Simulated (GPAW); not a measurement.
# K K-edge XANES of KBiO3 (Pm-3m), part 2 of 3

Aim: the near-edge shape at the K K edge of KBiO3 (Pm-3m), and what the core hole does to it.

GPAW 26.7.0; X-ray absorption from dipole matrix elements to empty bands, plane-wave PAW LDA.

So far. Step 2 (Ground state of the crystal): The mesh shows no gap, so the system is treated as a metal and the core electron is put at the Fermi level (neutral cell). Step 3 (Spectrum without a core hole, K atom 2): Main maxima below 30 eV (height): 12.9 eV (4.22), 17.9 eV (0.95) and 25.6 eV (1.50). A K edge sees empty p states on the absorber.

## (5) Spectrum with XCH, K atom 2

The holes are 7.4 Å apart. In GPAW the data set carries the hole's charge, so charge=0 means a charged cell and charge=-1 a neutral one. The excited electron is kept in the cell, where it fills the lowest empty states and screens the hole. After the field has converged, empty bands are computed with the density fixed and the dipole matrix elements are summed.

File xas.py:

```python
import numpy as np
from ase import Atoms
from ase.parallel import parprint, paropen
from gpaw import GPAW, PW, FermiDirac, Mixer, MixerDif, setup_paths
from gpaw.test import gen
setup_paths.insert(0, '.')
gen('K', name='fch1s', xcname='LDA', corehole=(1, 0, 1), write_xml=True)
from gpaw.mpi import world
world.barrier()

atoms = Atoms('Bi4K4O12',
    cell=[[4.284204, 4.284204, 4.284204],
     [-4.284204, 4.284204, -4.284204],
     [-4.284204, 4.284204, 4.284204]],
    scaled_positions=[[0.5, 0, 0],
     [0, 0.5, 0],
     [0.5, 0.5, 0.5],
     [0, 0, 0.5],
     [0, 0, 0],
     [0.5, 0.5, 0],
     [0, 0.5, 0.5],
     [0.5, 0, 0.5],
     [0.25, 0, 0.25],
     [0.75, 0.5, 0.25],
     [0.25, 0.5, 0.75],
     [0.75, 0, 0.75],
     [0.25, 0.75, 0],
     [0.75, 0.25, 0],
     [0.25, 0.25, 0.5],
     [0.75, 0.75, 0.5],
     [0.5, 0.25, 0.75],
     [0, 0.75, 0.75],
     [0.5, 0.75, 0.25],
     [0, 0.25, 0.25]],
    pbc=True)
atoms.calc = calc = GPAW(legacy_gpaw=True, mode=PW(500), xc='LDA', setups={4: 'fch1s'},
    kpts={'size': (4, 4, 4), 'gamma': True}, occupations=FermiDirac(0.1),
    charge=-1, mixer=Mixer(0.1, 5, 50), maxiter=150,
    convergence={'density': 0.0001}, txt='scf.txt')
energy = atoms.get_potential_energy() + calc.get_reference_energy()
ef = calc.get_fermi_level()
out = dict(energy=energy, fermi=ef, forces=atoms.get_forces().tolist())
parprint(f'all-electron energy {energy:.4f} eV, Fermi level {ef:.4f} eV')
ev = np.array([[calc.get_eigenvalues(k, s) for k in range(len(calc.get_ibz_k_points()))] for s in range(calc.get_number_of_spins())])
out['homo'], out['lumo'], out['counts'] = ev[ev < ef].max(), ev[ev > ef].min(), sorted(set((ev < ef).sum((0, 2)).tolist()))
out['filled'] = (ev[:, 0] < ef).sum(1).tolist()

from ase.units import Ha
from gpaw.xas import dipole_matrix_elements
nb = int(calc.get_number_of_electrons() / 2) + 189
top, nb = nb, nb + 8 + nb // 12
nscf = calc.fixed_density(kpts={'size': (5, 5, 5), 'gamma': True}, nbands=nb,
    convergence={'bands': top, 'eigenstates': 1e-5}, maxiter=60, txt='nscf.txt')
cell = atoms.cell.array
ops = [cell.T @ U.T @ np.linalg.inv(cell.T) for U in nscf.wfs.kd.symmetry.op_scc]
E = np.arange(-6, 34, 0.1)
fwhm = np.interp(E, [4, 25], [0.9, 3.5])
Y, X, zero, highest = 0, 0, 1e9, 1e9
for spin in range(nscf.get_number_of_spins()):
    wfs = nscf.wfs
    A = dipole_matrix_elements(wfs.setups[4])
    eps = np.zeros((wfs.kd.nibzkpts, nb))
    d = np.zeros((3, A.shape[1], wfs.kd.nibzkpts, nb), complex)
    for kpt in wfs.kpt_u:
        if kpt.s == spin and 4 in kpt.P_ani:
            eps[kpt.k] = kpt.eps_n * Ha
            d[:, :, kpt.k] = (kpt.weight * wfs.nspins / 2) ** 0.5 * np.inner(A, kpt.P_ani[4])
    world.sum(eps)
    world.sum(d)
    T = np.einsum('amkn,bmkn->abkn', d, d.conj()).real
    T = sum(np.einsum('ai,ijkn,bj->abkn', R, T, R) for R in ops) / len(ops)
    empty = eps > ef
    zero, highest = min(zero, eps[empty].min()), min(highest, eps[:, top - 1].min())
    lines = [(eps, T, empty)] if spin == 0 else lines + [(eps, T, empty)]
for eps, T, empty in lines:
    f = np.einsum('aakn->akn', T).reshape(3, -1)
    x = eps.ravel() - zero
    w = np.interp(x, E, fwhm) / 2.35482
    g = np.exp(-0.5 * ((E[:, None] - x) / w) ** 2) / (w * (2 * np.pi) ** 0.5)
    Y = Y + (f * empty.ravel()) @ g.T
    X = X + (f * ~empty.ravel()) @ g.T
out.update(E=E.round(2).tolist(), xas=Y.tolist(), xes=X.tolist(), zero=zero, valid=highest - zero, nk=len(eps), nb=nb)
for i in range(0, len(E), 10):
    parprint(f'{E[i]:7.2f}', *(f'{v:10.3e}' for v in Y[:, i]))
import json
with paropen('out.json', 'w') as f:
    json.dump(out, f)
```

On the command line:

```sh
$ OMP_NUM_THREADS=1 mpirun -n 4 gpaw python xas.py
```

Numbers of over 12 decimals in the logs are rounded to 6 here.

What it wrote:

```text
Input parameters:
  charge: -1
  convergence: {density: 0.0001}
  kpts: {gamma: True,
         size: (4, 4, 4)}
  maxiter: 150
  mixer: {backend: pulay,
          beta: 0.1,
          method: separate,
          nmaxold: 5,
          weight: 50}
  mode: {ecut: 500.0,
         name: pw}
  occupations: {fixmagmom: False,
                name: fermi-dirac,
                width: 0.1}
  setups: {4: fch1s}

Initialize ...

[... PAW data sets ...]

Reference energy: -2424231.778366  # eV

Spin-paired calculation

[... convergence settings ...]
Symmetries present (total): 48
  [... symmetry matrices ...]

64 k-points: 4 x 4 x 4 Monkhorst-Pack grid + [1/8,1/8,1/8]
8 k-points in the irreducible part of the Brillouin zone
       k-points in crystal coordinates                weights
   0:     0.00000000    0.00000000    0.00000000          1/64
   1:     0.25000000    0.00000000    0.25000000         12/64
   2:     0.25000000    0.25000000   -0.25000000          2/64
   3:     0.25000000    0.25000000    0.25000000          6/64
   4:     0.50000000    0.25000000    0.00000000         24/64
   5:     0.50000000    0.50000000    0.00000000          6/64
   6:     0.50000000    0.50000000    0.25000000         12/64
   7:     0.50000000    0.50000000    0.50000000          1/64

Wave functions: Plane wave expansion
  Cutoff energy: 500.000 eV
  Number of coefficients (min, max): 7958, 8007
  Pulay-stress correction: 0.000000 eV/Ang^3 (de/decut=0.000000)
  Using FFTW library
  Wavefunction extrapolation:
    Improved wavefunction reuse through dual PAW basis

Occupation numbers: Fermi-Dirac:
  width: 0.1000  # eV

Eigensolver
   Davidson(niter=2)

Densities:
  Coarse grid: 40*40*40 grid
  Fine grid: 80*80*80 grid
  Total Charge: 0.000000

Density mixing:
  Method: separate
  Backend: pulay
  Linear mixing parameter: 0.1
  old densities: 5
  Width of damping distribution: 1.1
  Damping of long wavelength oscillations: 50

[... Hamiltonian set-up ...]
Number of atoms: 20
Number of atomic orbitals: 104
Number of bands in calculation: 104
Number of valence electrons: 169
Bands to converge: occupied

... initialized

Initializing position-dependent things.

Density initialized from atomic densities
Creating initial wave functions:
  104 bands from LCAO basis set

                           O

                      O
                       O  K
                 O    Bi   O

                    O          O
           O       Bi O O     Bi
               K          K
                   O

                    O  K
                   Bi

Atomic positions and initial magnetic moments

Positions:
   0 Bi     2.142102    2.142102    2.142102    ( 0.0000,  0.0000,  0.0000)
   1 Bi    -2.142102    2.142102   -2.142102    ( 0.0000,  0.0000,  0.0000)
   2 Bi    -2.142102    6.426306    2.142102    ( 0.0000,  0.0000,  0.0000)
   3 Bi    -2.142102    2.142102    2.142102    ( 0.0000,  0.0000,  0.0000)
   4 K      0.000000    0.000000    0.000000    ( 0.0000,  0.0000,  0.0000)
   5 K      0.000000    4.284204    0.000000    ( 0.0000,  0.0000,  0.0000)
   6 K     -4.284204    4.284204    0.000000    ( 0.0000,  0.0000,  0.0000)
[...]
17 O     -6.426306    6.426306   -0.000000    ( 0.0000,  0.0000,  0.0000)
  18 O     -2.142102    6.426306    0.000000    ( 0.0000,  0.0000,  0.0000)
  19 O     -2.142102    2.142102    0.000000    ( 0.0000,  0.0000,  0.0000)

Unit cell:
           periodic     x           y           z      points  spacing
  1. axis:    yes    4.284204    4.284204    4.284204    40     0.1515
  2. axis:    yes   -4.284204    4.284204   -4.284204    40     0.1515
  3. axis:    yes   -4.284204    4.284204    4.284204    40     0.1515

  Lengths:   7.420459   7.420459   7.420459
  Angles:   70.528779  70.528779 109.471221

Effective grid spacing dv^(1/3) = 0.1700

iter:   1  -139.305076
iter:   2  -133.384720   -0.91  -0.99
iter:   3  -127.711000   -0.88  -1.11
iter:   4  -127.677416   -1.33  -1.41
iter:   5  -127.100630   -1.95  -1.75
iter:   6  -127.120109   -3.13  -2.21
iter:   7  -127.060250c  -2.99  -2.24
iter:   8  -127.057198c  -4.39  -2.66
iter:   9  -127.056516c  -4.15  -2.83
iter:  10  -127.056364c  -5.20  -3.14
iter:  11  -127.056311c  -4.97  -3.40
iter:  12  -127.056143c  -5.26  -3.39
iter:  13  -127.056096c  -6.70  -3.77
iter:  14  -127.056006c  -6.13  -3.85
iter:  15  -127.056030c  -6.81  -3.98
iter:  16  -127.056033c  -7.94c -4.41c

Converged after 16 iterations.

Dipole moment: (-0.000000, 0.000000, -0.000000) |e|*Ang

Energy contributions relative to reference atoms: (reference = -2424231.778366)

Kinetic:       +104.042913
Potential:      -84.723901
External:        +0.000000
XC:            -135.208673
Entropy (-ST):   -0.138464
Local:          -11.097140
SIC:             +0.000000
--------------------------
Free energy:   -127.125265
Extrapolated:  -127.056033

Showing only first 2 kpts
 Kpt  Band  Eigenvalues  Occupancy
  0    82      3.54808    1.73435
  0    83      3.54808    1.73435
  0    84      3.63138    1.47893
  0    85      6.97979    0.00000

  1    82      3.39283    1.93717
  1    83      3.45577    1.88527
  1    84      3.52243    1.78807
[...]
Fermi level: 3.73570

No gap
No difference between direct/indirect transitions

Forces in eV/Ang:
  0 Bi    0.00000    0.00000    0.00000
  1 Bi   -0.00000    0.00000   -0.00000
  2 Bi    0.00000    0.00000   -0.00000
  3 Bi    0.00000    0.00000   -0.00000
  4 K     0.00000   -0.00000    0.00000
  5 K    -0.00000    0.00000   -0.00000
  6 K     0.00000    0.00000   -0.00000
[...]
17 O    -0.39892    0.39892    0.00000
 18 O     0.39892    0.39892    0.00000
 19 O     0.39892   -0.39892    0.00000
Scalar-relativistic atomic LDA calculation for K (Potassium, Z=19)
Core hole in 1s state (1s occupation: 1.0)
600 radial gridpoints.
|------------------------------------------------|
|------------------------------------------------|
[... the atom generator's iteration count ...]

Energy contributions:
-------------------------
Kinetic:     +469.366302
XC:           -26.651020
Potential:   -910.221085
-------------------------
Total:       -467.505804

state      eigenvalue         ekin         rmax
-----------------------------------------------
1s^1.0 :  -137.009401   178.002510        0.053
2s^2.0 :   -14.952275    30.996296        0.308
2p^6.0 :   -12.557947    30.837461        0.248
3s^2.0 :    -1.923222     6.111175        1.010
3p^6.0 :    -1.291340     5.210461        1.046
4s^1.0 :    -0.332521     0.861316        3.154
-----------------------------------------------
(units: Bohr and Hartree)

Generating PAW setup
Kinetic energy of the core from tauc = 426.649692
Cutoffs:
rc(s)=2.120
rc(p)=2.090
rc(d)=1.770
rc(vbar)=2.070
rc(comp)=2.090
rc(nct)=2.120

Kinetic energy of the core states: 425.019867
Charge: 1.0
Core electrons: 9.0
Valence electrons: 9.0
Pseudo-core charge: 0.000157
Shape function alpha=2.289
Pseudo-electron charge 6.225162
state    eigenvalue         norm
--------------------------------
3s(2) :    -1.923222     0.851849
4s(1) :    -0.332521     0.979351
3p(6) :    -1.291340     0.590326
*p    :    -0.291340
*d    :     0.000000
--------------------------------

Diagonalizing with gridspacing h=0.050

state   all-electron     PAW
-------------------------------
3s:      -1.923222    -1.923900
3p:      -1.291340    -1.292876
*d:                   -0.316348
*f:                   -0.033378
-------------------------------
all-electron energy -2424358.8344 eV, Fermi level 3.7357 eV
[...]
31.00  1.076e-06  1.076e-06  1.076e-06
  32.00  1.080e-06  1.080e-06  1.080e-06
  33.00  1.105e-06  1.105e-06  1.105e-06
```

The job ended after 5.1 min (4 MPI ranks of Arm Neoverse V2, shared host; peak memory 0.57 GiB; 21 min of CPU time).

The K K spectrum, K atom 2, excited-electron core hole (neutral cell) (energy from the lowest empty level; intensity scaled to a mean of 1 over the first 20 eV):

```csv
E (eV),intensity
-2.0,0.00
-1.5,0.00
-1.0,0.00
-0.5,0.00
0.0,0.00
0.5,0.00
1.0,0.00
1.5,0.00
2.0,0.00
2.5,0.00
3.0,0.00
3.5,0.00
4.0,0.00
4.5,0.01
5.0,0.05
5.5,0.19
6.0,0.51
6.5,0.96
7.0,1.43
7.5,1.84
8.0,2.05
8.5,2.09
9.0,2.38
9.5,3.02
10.0,3.75
10.5,3.96
11.0,3.35
11.5,2.41
12.0,1.71
12.5,1.24
13.0,0.83
13.5,0.51
14.0,0.36
14.5,0.35
15.0,0.43
15.5,0.54
16.0,0.64
16.5,0.69
17.0,0.70
17.5,0.68
18.0,0.67
18.5,0.68
19.0,0.71
19.5,0.74
20.0,0.77
20.5,0.80
21.0,0.85
21.5,0.92
22.0,1.04
22.5,1.19
23.0,1.35
23.5,1.50
24.0,1.58
24.5,1.59
25.0,1.53
25.5,1.44
26.0,1.35
26.5,1.31
27.0,1.30
27.5,1.33
28.0,1.37
28.5,1.40
29.0,1.41
29.5,1.40
30.0,1.39
30.5,1.36
31.0,1.35
31.5,1.35
32.0,1.35
```

Main maxima below 30 eV (height): 10.4 eV (3.99) and 24.3 eV (1.60). 

The total-energy difference is 3608.35 eV. One term is added: -19.73 eV, since the hole is spin-paired here and a spin-polarised one costs that much less in the free atom (computed apart). The photon energy is then 3588.62 eV. The tabulated edge of the element is 3608.4 eV. The functional leaves an error in such absolute values: in the free atom LDA prices this hole 11.1 eV below PBE (computed apart), and PBE is itself good to a few eV.

## (6) Cell without a hole, the energy reference

The cell and mesh change for the next run, so it gets a reference energy of its own.

File scf.py:

```python
import numpy as np
from ase import Atoms
from ase.parallel import parprint, paropen
from gpaw import GPAW, PW, FermiDirac, Mixer, MixerDif, setup_paths
from gpaw.test import gen
setup_paths.insert(0, '.')
gen('K', name='nch1s', xcname='LDA', corehole=(1, 0, 0), write_xml=True)
from gpaw.mpi import world
world.barrier()

atoms = Atoms('BiKO3',
    cell=[[4.284204, 0, 0],
     [0, 4.284204, 0],
     [0, 0, 4.284204]],
    scaled_positions=[[0.5, 0.5, 0.5],
     [0, 0, 0],
     [0, 0.5, 0.5],
     [0.5, 0, 0.5],
     [0.5, 0.5, 0]],
    pbc=True)
atoms.calc = calc = GPAW(legacy_gpaw=True, mode=PW(500), xc='LDA', setups={1: 'nch1s'},
    kpts={'size': (6, 6, 6), 'gamma': True}, occupations=FermiDirac(0.1),
    charge=0, mixer=Mixer(0.1, 5, 50), maxiter=150,
    convergence={'density': 0.0001}, txt='scf.txt')
energy = atoms.get_potential_energy() + calc.get_reference_energy()
ef = calc.get_fermi_level()
out = dict(energy=energy, fermi=ef, forces=atoms.get_forces().tolist())
parprint(f'all-electron energy {energy:.4f} eV, Fermi level {ef:.4f} eV')
ev = np.array([[calc.get_eigenvalues(k, s) for k in range(len(calc.get_ibz_k_points()))] for s in range(calc.get_number_of_spins())])
out['homo'], out['lumo'], out['counts'] = ev[ev < ef].max(), ev[ev > ef].min(), sorted(set((ev < ef).sum((0, 2)).tolist()))
out['filled'] = (ev[:, 0] < ef).sum(1).tolist()
import json
with paropen('out.json', 'w') as f:
    json.dump(out, f)
```

On the command line:

```sh
$ OMP_NUM_THREADS=1 mpirun -n 4 gpaw python scf.py
```

What it wrote:

```text
Input parameters:
  convergence: {density: 0.0001}
  kpts: {gamma: True,
         size: (6, 6, 6)}
  maxiter: 150
  mixer: {backend: pulay,
          beta: 0.1,
          method: separate,
          nmaxold: 5,
          weight: 50}
  mode: {ecut: 500.0,
         name: pw}
  occupations: {fixmagmom: False,
                name: fermi-dirac,
                width: 0.1}
  setups: {1: nch1s}

Initialize ...

[...]
3s(2) :    -1.292727     0.968078
4s(1) :    -0.089213     0.996153
3p(6) :    -0.692304     0.721542
*p    :     0.307696
*d    :     0.000000
--------------------------------

Diagonalizing with gridspacing h=0.050

state   all-electron     PAW
-------------------------------
3s:      -1.292727    -1.293301
3p:      -0.692304    -0.693571
*d:                    0.006385
*f:                    0.053587
-------------------------------
all-electron energy -606991.8255 eV, Fermi level 3.2805 eV
[key lines of the parts left out:]
Converged after 15 iterations.
Dipole moment: (0.000000, 0.000000, 0.000000) |e|*Ang
Free energy:    -29.114068
Fermi level: 3.28052
```

The job ended after 7.7 s (4 MPI ranks; peak memory 0.19 GiB; 30 s of CPU time).

(Continued in part 3 of 3.)

[Banner, clock and machine lines of the logs are left out without a mark of their own.]

[Logs are printed without paths, hosts, clocks, repeated set-up lines and the standing remarks that a program may print on its own settings, such as how far it seeks lower states.]

[Hosts, paths, dates, database ids (printed as entryN), source tags and the programs' standing remarks are cut or masked in the printed files.]

[Lists of maxima count a maximum above −3 eV only where it reaches 4 % of the highest in the window and stands out from its surroundings by 2 % of it (1.5 % where it reaches 55 %); shoulders and weaker maxima are passed over, and of the rest the first, up to two pre-edge ones and the few strongest are named.]
